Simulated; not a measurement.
## Lu_Al (0) in a 54-atom cell of AlN (F-43m)

Aim: the structure, spin and electronic states of Lu_Al in AlN (F-43m) with charge 0. The model is a cell of 54 host atoms with 1 Al taken out and 1 Lu put in.

Program: an electronic-structure code. Level of theory: plane-wave PAW DFT, r2SCAN; relaxation and single points of a defect supercell. Results are calculated unless marked as measured.

**1. The starting structure**

The cell holds 54 atoms: 26 Al, 27 N and 1 Lu. Its edges and angles: a = 9.269 Å, b = 9.269 Å, c = 9.269 Å, α = 60.0°, β = 60.0°, γ = 60.0°. It derives from AlN (space group F-43m). Nearest the centre at fractional (0.333, 0.667, 0.667): Lu35 at 0.00 Å, N34 at 1.89 Å, N30 at 1.89 Å, N18 at 1.89 Å, N36 at 1.89 Å, Al23 at 3.09 Å, Al31 at 3.09 Å, Al5 at 3.09 Å.

Coordinates:

```xyz
54
Lattice="0.0000 6.5542 6.5542 6.5542 0.0000 6.5542 6.5542 6.5542 0.0000" Properties=species:S:1:pos:R:3 pbc="T T T"
Al    0.0000    0.0000    0.0000
N     1.0924    1.0924    1.0924
Al    2.1847    2.1847    0.0000
N     3.2771    3.2771    1.0924
Al    4.3695    4.3695    0.0000
N     5.4618    5.4618    1.0924
Al    2.1847    0.0000    2.1847
N     3.2771    1.0924    3.2771
Al    4.3695    2.1847    2.1847
N     5.4618    3.2771    3.2771
Al    6.5542    4.3695    2.1847
N     7.6466    5.4618    3.2771
Al    4.3695    0.0000    4.3695
N     5.4618    1.0924    5.4618
Al    6.5542    2.1847    4.3695
N     7.6466    3.2771    5.4618
Al    8.7389    4.3695    4.3695
N     9.8313    5.4618    5.4618
Al    0.0000    2.1847    2.1847
N     1.0924    3.2771    3.2771
Al    2.1847    4.3695    2.1847
N     3.2771    5.4618    3.2771
Al    4.3695    6.5542    2.1847
N     5.4618    7.6466    3.2771
Al    2.1847    2.1847    4.3695
N     3.2771    3.2771    5.4618
Al    4.3695    4.3695    4.3695
N     5.4618    5.4618    5.4618
Al    6.5542    6.5542    4.3695
N     7.6466    7.6466    5.4618
Al    4.3695    2.1847    6.5542
N     5.4618    3.2771    7.6466
Al    6.5542    4.3695    6.5542
N     7.6466    5.4618    7.6466
Lu    8.7389    6.5542    6.5542
N     9.8313    7.6466    7.6466
Al    0.0000    4.3695    4.3695
N     1.0924    5.4618    5.4618
Al    2.1847    6.5542    4.3695
N     3.2771    7.6466    5.4618
Al    4.3695    8.7389    4.3695
N     5.4618    9.8313    5.4618
Al    2.1847    4.3695    6.5542
N     3.2771    5.4618    7.6466
Al    4.3695    6.5542    6.5542
N     5.4618    7.6466    7.6466
Al    6.5542    8.7389    6.5542
N     7.6466    9.8313    7.6466
Al    4.3695    4.3695    8.7389
N     5.4618    5.4618    9.8313
Al    6.5542    6.5542    8.7389
N     7.6466    7.6466    9.8313
Al    8.7389    8.7389    8.7389
N     9.8313    9.8313    9.8313
```

Known beforehand: the electronic dielectric constant, 4.64, and the static one, 8.51, computed on the host (DFPT, PBEsol, on the r2SCAN cell), and a cell off the functional's own equilibrium shifts the ionic part.

The cell's shortest repeat is 9.3 Å.

**2. Geometry, r2SCAN**

Each atom starts 0.05 Å or so off its site in a random direction: a symmetric start keeps its symmetry, and would miss off-centre moves and Jahn–Teller distortions. Forces are taken at one point at (¼, ¼, ¼).

Contents of q0.relax/input.yaml:

```yaml
crystal:
  lattice:
    - [0.0, 2.18472995, 2.18472995]
    - [2.18472995, 0.0, 2.18472995]
    - [2.18472995, 2.18472995, 0.0]
  atoms:
    - { symbol: Al, position: [0.0, 0.0, 0.0] }
    - { symbol: "N", position: [0.25, 0.25, 0.25] }
  supercell: [3, 3, 3]
  defects: [{ substitution: { at: 34, symbol: Lu } }]
basis:
  ecutwfc: 500
  xc_grid: 2
hamiltonian:
  xc: r2scan
  pseudopotentials: { kind: paw, paw: { folder: soft_1 } }
kpoints:
  mp_grid: { grid: [1, 1, 1], shift: [0.25, 0.25, 0.25] }
scf:
  occupations: { method: fixed }
  max_iter: 100
output:
  forces: true
  charged_corrections: { epsilon: 4.64, static_epsilon: 8.51 }
relax:
  f_tol: 0.02
  max_steps: 80
  random_displacement: { amplitude: 0.05, seed: 2320 }
checkpoint:
  write: "../q0.relax.run"
  compress: false
  write_wavefunctions: true
  write_every: 100000
```

Launch:

```sh
> dft run input.yaml --threads 4 --pin off --max-ram 7536MiB --backend cpu --events-out ev --progress --plain --runs-dir out
```

Numbers of over 12 decimals in the logs are rounded to 6 here.

The log of the run:

```text
[... repeated set-up lines and file paths are left out, and long positions are rounded to six places ...]
Engine: dft, x86_64-unknown-linux-gnu
Pseudopotentials: kind: paw
Pseudopotential: Al, paw, valence charge 3, recommended cutoff 500 eV (meta_gga), soft_1/Al.paw
Pseudopotential: N, paw, valence charge 5, recommended cutoff 500 eV (meta_gga), soft_1/N.paw
Pseudopotential: Lu, paw, valence charge 25, recommended cutoff 500 eV (meta_gga), soft_1/Lu.paw
Functional definition: r2SCAN
  parameter k0 = 0.174
  parameter k1 = 0.065
  parameter a1 = 4.9479
  exchange = r2scan_x(k0 = k0, k1 = k1, a1 = a1)
  correlation = r2scan_c
Crystal: 54 atoms, lattice volume = 563.102 Å³
Basis set: ecut = 500 eV, 14331 PW (Γ), exchange–correlation on 144×144×144 points (8 copies of the dense FFT grid, shifted against one another)
Bands: 173, of which v1, the nominal top of the filled ones, is band 119 counted from 1 (118 counted from 0)
Symmetry: 1 space group operations
k-points: 1
Non-local potential: Al, projectors of the file, l = 0: 2, l = 1: 2, l = 2: 1
Non-local potential: N, projectors of the file, l = 0: 2, l = 1: 2, l = 2: 1
Non-local potential: Lu, projectors of the file, l = 0: 3, l = 1: 2, l = 2: 2, l = 3: 3
PAW form: soft (Blöchl's): semilocal exchange-correlation on the pseudo side does not see the compensation charge
PAW frozen core: Al, regenerated for the run's functional (the file was generated under x = pbe(κ = 0.804, μ = 0.219515), c = pbe(β = 0.066725))
PAW frozen core: N, regenerated for the run's functional (the file was generated under x = pbe(κ = 0.804, μ = 0.219515), c = pbe(β = 0.066725))
PAW frozen core: Lu, regenerated for the run's functional (the file was generated under x = pbe(κ = 0.804, μ = 0.219515), c = pbe(β = 0.066725))
PAW one-centre angular grid: Al, 302 points (default); XC on 160 Gauss nodes
PAW one-centre angular grid: N, 302 points (default); XC on 160 Gauss nodes
PAW one-centre angular grid: Lu, 974 points (default); XC on 160 Gauss nodes
Initial density: superposition of atomic densities (chi_scale 0.1, normalization cell, long waves kept (reshape's long-wave potential 0.34 eV rms))
Initial wavefunctions: pseudopotential atomic-orbital guess
Functional: x = r2scan, c = r2scan; τ floored in thin density (d = 2e-4 eV/Å³)
SCF iter   1: F=—  HF=-39307.529371 eV  |F-HF|=—  |Δ(HF+E_count)|=         —  Δρ=1.41e-1  dr2=1.68e2  dr2_τ=1.56e1  ethr=3.10e-3  ⟨swp⟩=5.0  Hψ=555  notcnv=0  defer=52
preconditioner: auto → Resta (q_TF=auto, 2.364 Å⁻¹)  ε∞=3.4  [insulator: Δε(μ)=2.997 eV  Ē_g=15.303 eV  n_scr=136 (ndim 8)  ℏωp=23.7 eV  f_vac=0.000  ε∞_Penn≈3.4]
SCF iter   2: F=—  HF=-39264.558793 eV  |F-HF|=—  |Δ(HF+E_count)|=    4.30e1  Δρ=4.95e-2  dr2=1.56e1  dr2_τ=2.51e0  ethr=3.10e-3  ⟨swp⟩=4.0  Hψ=362  notcnv=0  defer=50
SCF iter   3: F=—  HF=-39265.541179 eV  |F-HF|=—  |Δ(HF+E_count)|=   9.82e-1  Δρ=3.05e-2  dr2=4.38e0  dr2_τ=2.61e-1  ethr=3.10e-3  ⟨swp⟩=4.0  Hψ=404  notcnv=0  defer=52
SCF iter   4: F=—  HF=-39264.024387 eV  |F-HF|=—  |Δ(HF+E_count)|=    1.52e0  Δρ=1.84e-2  dr2=1.15e0  dr2_τ=1.01e-1  ethr=1.84e-3  ⟨swp⟩=5.0  Hψ=327  notcnv=0  defer=50
SCF iter   5: F=—  HF=-39264.118365 eV  |F-HF|=—  |Δ(HF+E_count)|=   9.40e-2  Δρ=6.04e-3  dr2=1.36e-1  dr2_τ=1.61e-2  ethr=4.81e-4  ⟨swp⟩=2.0  Hψ=304  notcnv=0  defer=50
SCF iter   6: F=—  HF=-39264.128961 eV  |F-HF|=—  |Δ(HF+E_count)|=   1.06e-2  Δρ=2.32e-3  dr2=2.27e-2  dr2_τ=3.74e-3  ethr=5.71e-5  ⟨swp⟩=2.0  Hψ=302  notcnv=0  defer=52
SCF iter   7: F=—  HF=-39264.126211 eV  |F-HF|=—  |Δ(HF+E_count)|=   2.75e-3  Δρ=4.75e-4  dr2=9.54e-4  dr2_τ=6.91e-5  ethr=9.52e-6  ⟨swp⟩=2.0  Hψ=216  notcnv=0  defer=52
SCF iter   8: F=—  HF=-39264.126500 eV  |F-HF|=—  |Δ(HF+E_count)|=   2.89e-4  Δρ=2.72e-4  dr2=3.31e-4  dr2_τ=1.12e-5  ethr=4.01e-7  ⟨swp⟩=3.0  Hψ=245  notcnv=0  defer=52
SCF iter   9: F=—  HF=-39264.126528 eV  |F-HF|=—  |Δ(HF+E_count)|=   2.84e-5  Δρ=1.41e-4  dr2=9.41e-5  dr2_τ=9.04e-6  ethr=1.39e-7  ⟨swp⟩=2.0  Hψ=242  notcnv=0  defer=52
SCF iter  10: F=—  HF=-39264.126509 eV  |F-HF|=—  |Δ(HF+E_count)|=   1.93e-5  Δρ=5.27e-5  dr2=1.33e-5  dr2_τ=1.71e-6  ethr=3.95e-8  ⟨swp⟩=3.0  Hψ=300  notcnv=0  defer=52
SCF iter  11: F=-39264.126507 eV  HF=-39264.126507 eV  |F-HF|=2.28e-7  |Δ(HF+E_count)|=   2.16e-6  Δρ=9.80e-6  dr2=4.99e-7  dr2_τ=2.76e-8  ethr=4.20e-9  ⟨swp⟩=4.0  Hψ=482  notcnv=0
SCF 1 converged in 11 iterations: F = -39264.126507 eV  dr2 = 4.99e-7
  greatest PAW one-centre occupation: 0.998 electrons in one spin orbital (limit 2), on the Lu atom at site 34 (counted from 0), in its partial waves of l = 0
relax step   1: F+E_penalty+E_count = -39264.12650705 eV  Δ(F+E_penalty+E_count) = +0.000e0 eV  max|allowed force component| = 5.333e0 eV/Å  Δτ_max = 0.0000 Å  (11 SCF iters, dr2 threshold 1.00e-5 eV, accepted)
[... the SCF cycles and remarks between the steps are left out from here to the last step ...]
relax step   2: F+E_penalty+E_count = -39267.76605808 eV  Δ(F+E_penalty+E_count) = -3.640e0 eV  max|allowed force component| = 1.351e0 eV/Å  Δτ_max = 0.1764 Å  (7 SCF iters, dr2 threshold 1.00e-4 eV, accepted)
relax step   3: F+E_penalty+E_count = -39268.27325363 eV  Δ(F+E_penalty+E_count) = -5.072e-1 eV  max|allowed force component| = 1.951e-1 eV/Å  Δτ_max = 0.0780 Å  (6 SCF iters, dr2 threshold 1.00e-4 eV, accepted)
relax step   4: F+E_penalty+E_count = -39268.24032855 eV  Δ(F+E_penalty+E_count) = +3.293e-2 eV  max|allowed force component| = 4.399e-1 eV/Å  Δτ_max = 0.0585 Å  (7 SCF iters, dr2 threshold 2.38e-6 eV, rejected (line search))
relax step   5: F+E_penalty+E_count = -39268.28521323 eV  Δ(F+E_penalty+E_count) = -1.196e-2 eV  max|allowed force component| = 5.085e-2 eV/Å  Δτ_max = 0.0184 Å  (8 SCF iters, accepted)
SCF iter   1: F=—  HF=-39268.286354 eV  |F-HF|=—  |Δ(HF+E_count)|=         —  Δρ=3.77e-4  dr2=8.85e-4  dr2_τ=1.47e-3  ethr=5.91e-6  ⟨swp⟩=4.0  Hψ=327  notcnv=0  defer=51
SCF iter   2: F=—  HF=-39268.286331 eV  |F-HF|=—  |Δ(HF+E_count)|=   2.28e-5  Δρ=1.43e-4  dr2=1.32e-4  dr2_τ=6.82e-6  ethr=3.72e-7  ⟨swp⟩=2.0  Hψ=302  notcnv=0  defer=50
SCF iter   3: F=—  HF=-39268.286311 eV  |F-HF|=—  |Δ(HF+E_count)|=   1.99e-5  Δρ=5.86e-5  dr2=1.55e-5  dr2_τ=1.08e-6  ethr=5.54e-8  ⟨swp⟩=2.0  Hψ=244  notcnv=0  defer=47
SCF iter   4: F=—  HF=-39268.286046 eV  |F-HF|=—  |Δ(HF+E_count)|=   2.65e-4  Δρ=2.43e-5  dr2=3.08e-6  dr2_τ=4.41e-7  ethr=6.50e-9  ⟨swp⟩=2.0  Hψ=245  notcnv=0  defer=47
SCF iter   5: F=—  HF=-39268.286046 eV  |F-HF|=—  |Δ(HF+E_count)|=   5.53e-7  Δρ=1.47e-5  dr2=9.71e-7  dr2_τ=7.53e-8  ethr=1.29e-9  ⟨swp⟩=2.0  Hψ=245  notcnv=0  defer=47
SCF iter   6: F=—  HF=-39268.286045 eV  |F-HF|=—  |Δ(HF+E_count)|=   9.06e-7  Δρ=4.64e-6  dr2=1.21e-7  dr2_τ=4.53e-9  ethr=4.08e-10  ⟨swp⟩=2.0  Hψ=245  notcnv=0  defer=47
SCF iter   7: F=-39268.286045 eV  HF=-39268.286045 eV  |F-HF|=4.45e-9  |Δ(HF+E_count)|=   2.07e-9  Δρ=1.36e-6  dr2=9.60e-9  dr2_τ=8.76e-10  ethr=4.20e-11  ⟨swp⟩=4.0  Hψ=533  notcnv=0
SCF 6 converged in 7 iterations: F = -39268.286045 eV  dr2 = 9.60e-9
relax step   6: F+E_penalty+E_count = -39268.28604471 eV  Δ(F+E_penalty+E_count) = -8.315e-4 eV  max|allowed force component| = 1.022e-2 eV/Å  Δτ_max = 0.0026 Å  (7 SCF iters, accepted)
NSCF: frozen V_eff on 1 k-points
the band table was solved once a step of the walk had ended and its energy, with any forces and stress, was formed, with the checks that follow a solve (962 applications of the Hamiltonian). They found nothing against the state; [...]
iter 1 solved again at ethr=4.01e-12 eV; its pass at ethr=3.10e-3 eV (dr2=9.53e-9 eV) is discarded
SCF iter   1: F=—  HF=-39268.286045 eV  |F-HF|=—  |Δ(HF+E_count)|=         —  Δρ=1.36e-6  dr2=9.60e-9  dr2_τ=8.76e-10  ethr=4.01e-12  ⟨swp⟩=1.0  Hψ=480  notcnv=0
SCF iter   2: F=-39268.286045 eV  HF=-39268.286045 eV  |F-HF|=1.42e-9  |Δ(HF+E_count)|=  1.96e-10  Δρ=7.28e-7  dr2=2.88e-9  dr2_τ=1.86e-10  ethr=4.01e-12  ⟨swp⟩=3.0  Hψ=415  notcnv=0
SCF 7 converged in 2 iterations: F = -39268.286045 eV  dr2 = 2.88e-9
NSCF: frozen V_eff on 1 k-points
the band table was solved once a step of the walk had ended and its energy, with any forces and stress, was formed, with the checks that follow a solve (676 applications of the Hamiltonian). They found nothing against the state; [...]
SCF converged after 2 iterations
Free energy (F): -39268.286045 eV
Harris-Foulkes:  -39268.286045 eV  (|F-HF|=1.42e-9)
Internal energy: -39268.286045 eV  (E = F + TS)
E sigma→0 (E₀):  -39268.286045 eV
Fermi energy:    7.357291 eV
--- Per-component energies (eV) ---
  E_band       = 320.072256
  E_kinetic    = 4685.622646
  E_local      = -15226.135887  (includes V_loc(G=0)·N_el)
  E_nonlocal   = 1841.241233
  E_hartree    = 6330.339874
  E_xc         = -2777.911047
  E_vxc        = -3447.436782  (∫ρ·V_xc dr)
  E_paw        = -23290.260873  (= ΣΔE_a)
  E_vpaw       = -378.712029  (= ΣTr[D̂ρ^β])
  E_aug_tail   = -0.000193  (compensation charges beyond the density's cutoff)
  E_vtau       = 184.815642  (kinetic-family band-sum trace: ∫τ·v_τ [+ j·A + Jᵃ·Aᵃ] dr)
  E_ewald      = -10829.493842
  E_core_change = -1.687955  (= ΣΔE_core)
  E_smearing   = -0.000000  (= −TS)
  E_closure    = -0.000000  (closes the sum)
  Σ components = -39268.286045   (vs F -39268.286045, Δ=0.00e0)
--- Forces (eV/Å), atoms counted from 1 ---
  atom   1  Al    -0.00123495     0.00035318    -0.00036335
  atom   2  N      0.00026481    -0.00002199     0.00013419
  [... 2 atoms left out ...]
  atom   5  Al    -0.00077721     0.00222850    -0.00047809
  [... 7 atoms left out ...]
  atom  13  Al     0.00125759    -0.00074157     0.00263396
  [... 4 atoms left out ...]
  atom  18  N      0.00572608    -0.00957751    -0.00820955
  [... 4 atoms left out ...]
  atom  23  Al     0.00124124     0.00252911     0.00076197
  [... 6 atoms left out ...]
  atom  30  N     -0.00322907     0.00097866    -0.01024664
  atom  31  Al     0.00374900     0.00172906     0.00113892
  [... 2 atoms left out ...]
  atom  34  N     -0.00159136    -0.00483654    -0.00026425
  atom  35  Lu     0.00268023    -0.00084632     0.00536020
  atom  36  N     -0.00252555    -0.00606178     0.00161175
  [... 16 atoms left out ...]
  atom  53  Al     0.00341701     0.00359813     0.00730406
  [... 1 atom left out ...]
  max |Σ_I F_I| component: 8.93e-3 eV/Å
--- Band table (eV) ---
  k-point 0: bands = ["-46.8667", "-17.2980", "-17.2942", "-17.2938", [... 165 left out ...] "18.6638", "18.8111", "18.8112", "19.0366"]
--- Relaxed structure (6 steps of the walk, 5 accepted, 0 SCFs on fresh bases) ---
  F+E_penalty+E_count = -39268.28604471 eV   max|allowed force component| = 1.022e-2 eV/Å
  atoms:
    - { symbol: Al, position: [0.000367, -0.000793, -0.000946] }
    - { symbol: N, position: [0.084126, 0.082764, 0.082599] }
    [... 2 atoms left out ...]
    - { symbol: Al, position: [-0.004372, 0.002871, 0.666498] }
    [... 7 atoms left out ...]
    - { symbol: Al, position: [-0.004351, 0.666663, 0.002675] }
    [... 4 atoms left out ...]
    - { symbol: N, position: [0.057187, 0.758550, 0.758375] }
    [... 4 atoms left out ...]
    - { symbol: Al, position: [0.334467, 0.002160, 0.666408] }
    [... 6 atoms left out ...]
    - { symbol: N, position: [0.426466, 0.389324, 0.758344] }
    - { symbol: Al, position: [0.334477, 0.666581, 0.001960] }
    [... 2 atoms left out ...]
    - { symbol: N, position: [0.426491, 0.758561, 0.389013] }
    - { symbol: Lu, position: [0.333118, 0.665259, 0.664995] }
    - { symbol: N, position: [0.425766, 0.757871, 0.757729] }
    [... 16 atoms left out ...]
    - { symbol: Al, position: [0.670013, 0.666561, 0.666424] }
    [... 1 atom left out ...]
```

It took 38 s on 4 threads of Intel Xeon Platinum 8488C (Sapphire Rapids), shared host; peak memory 1.3 GiB.

Step by step:

| step | energy less that of the first step (eV) | largest force component (eV/Å) |
| --- | --- | --- |
| 1 | 0.0000 | 5.3331 |
| 2 | -3.6396 | 1.3513 |
| 3 | -4.1467 | 0.1951 |
| 4 | -4.1138 | 0.4399 |
| 5 | -4.1587 | 0.0509 |
| 6 | -4.1595 | 0.0102 |

Relaxation step 4 was tried and not accepted.

The atoms that moved most (Å, from the sites as typed, ahead of the random displacement, the mean shift of all atoms taken out):

| atom | dx | dy | dz | length |
| --- | --- | --- | --- | --- |
| N34 | -0.115 | -0.115 | 0.121 | 0.203 |
| N18 | 0.121 | -0.115 | -0.115 | 0.202 |
| N30 | -0.115 | 0.121 | -0.114 | 0.202 |
| N36 | 0.112 | 0.112 | 0.112 | 0.194 |
| Al33 | -0.030 | -0.030 | 0.011 | 0.044 |
| Al17 | 0.011 | -0.030 | -0.030 | 0.044 |
| Al29 | -0.030 | 0.011 | -0.030 | 0.044 |
| Al21 | -0.009 | -0.028 | 0.028 | 0.040 |

The largest force component ends at 0.0102 eV/Å, within the tolerance of 0.02 eV/Å. The energy fell by 4.16 eV, counted from the randomly displaced start.

Neighbours of Lu35 at the end:

| atom | distance (Å) |
| --- | --- |
| N18 | 2.088 |
| N30 | 2.088 |
| N34 | 2.089 |
| N36 | 2.104 |
| Al29 | 3.118 |
| Al33 | 3.118 |
| Al17 | 3.118 |
| Al47 | 3.129 |
| Al21 | 3.129 |
| Al51 | 3.129 |
| Al25 | 3.129 |
| Al5 | 3.129 |
| Al13 | 3.129 |
| Al53 | 3.135 |
| Al23 | 3.136 |
| Al31 | 3.136 |

[end of part 1 of 2]

[Logs are printed without paths, hosts, clocks, repeated set-up lines and the standing remarks that a program may print on its own settings, such as how far it seeks lower states.]

[Hosts, paths, dates, database ids (printed as entryN), source tags and the programs' standing remarks are cut or masked in the printed files.]

[A defect's name tells the site on which it was built; relaxed atoms can leave that site.]

[For some hosts the program warned that the k-mesh of the response run may be too coarse for force constants and the static dielectric constant; such warnings are not shown here.]
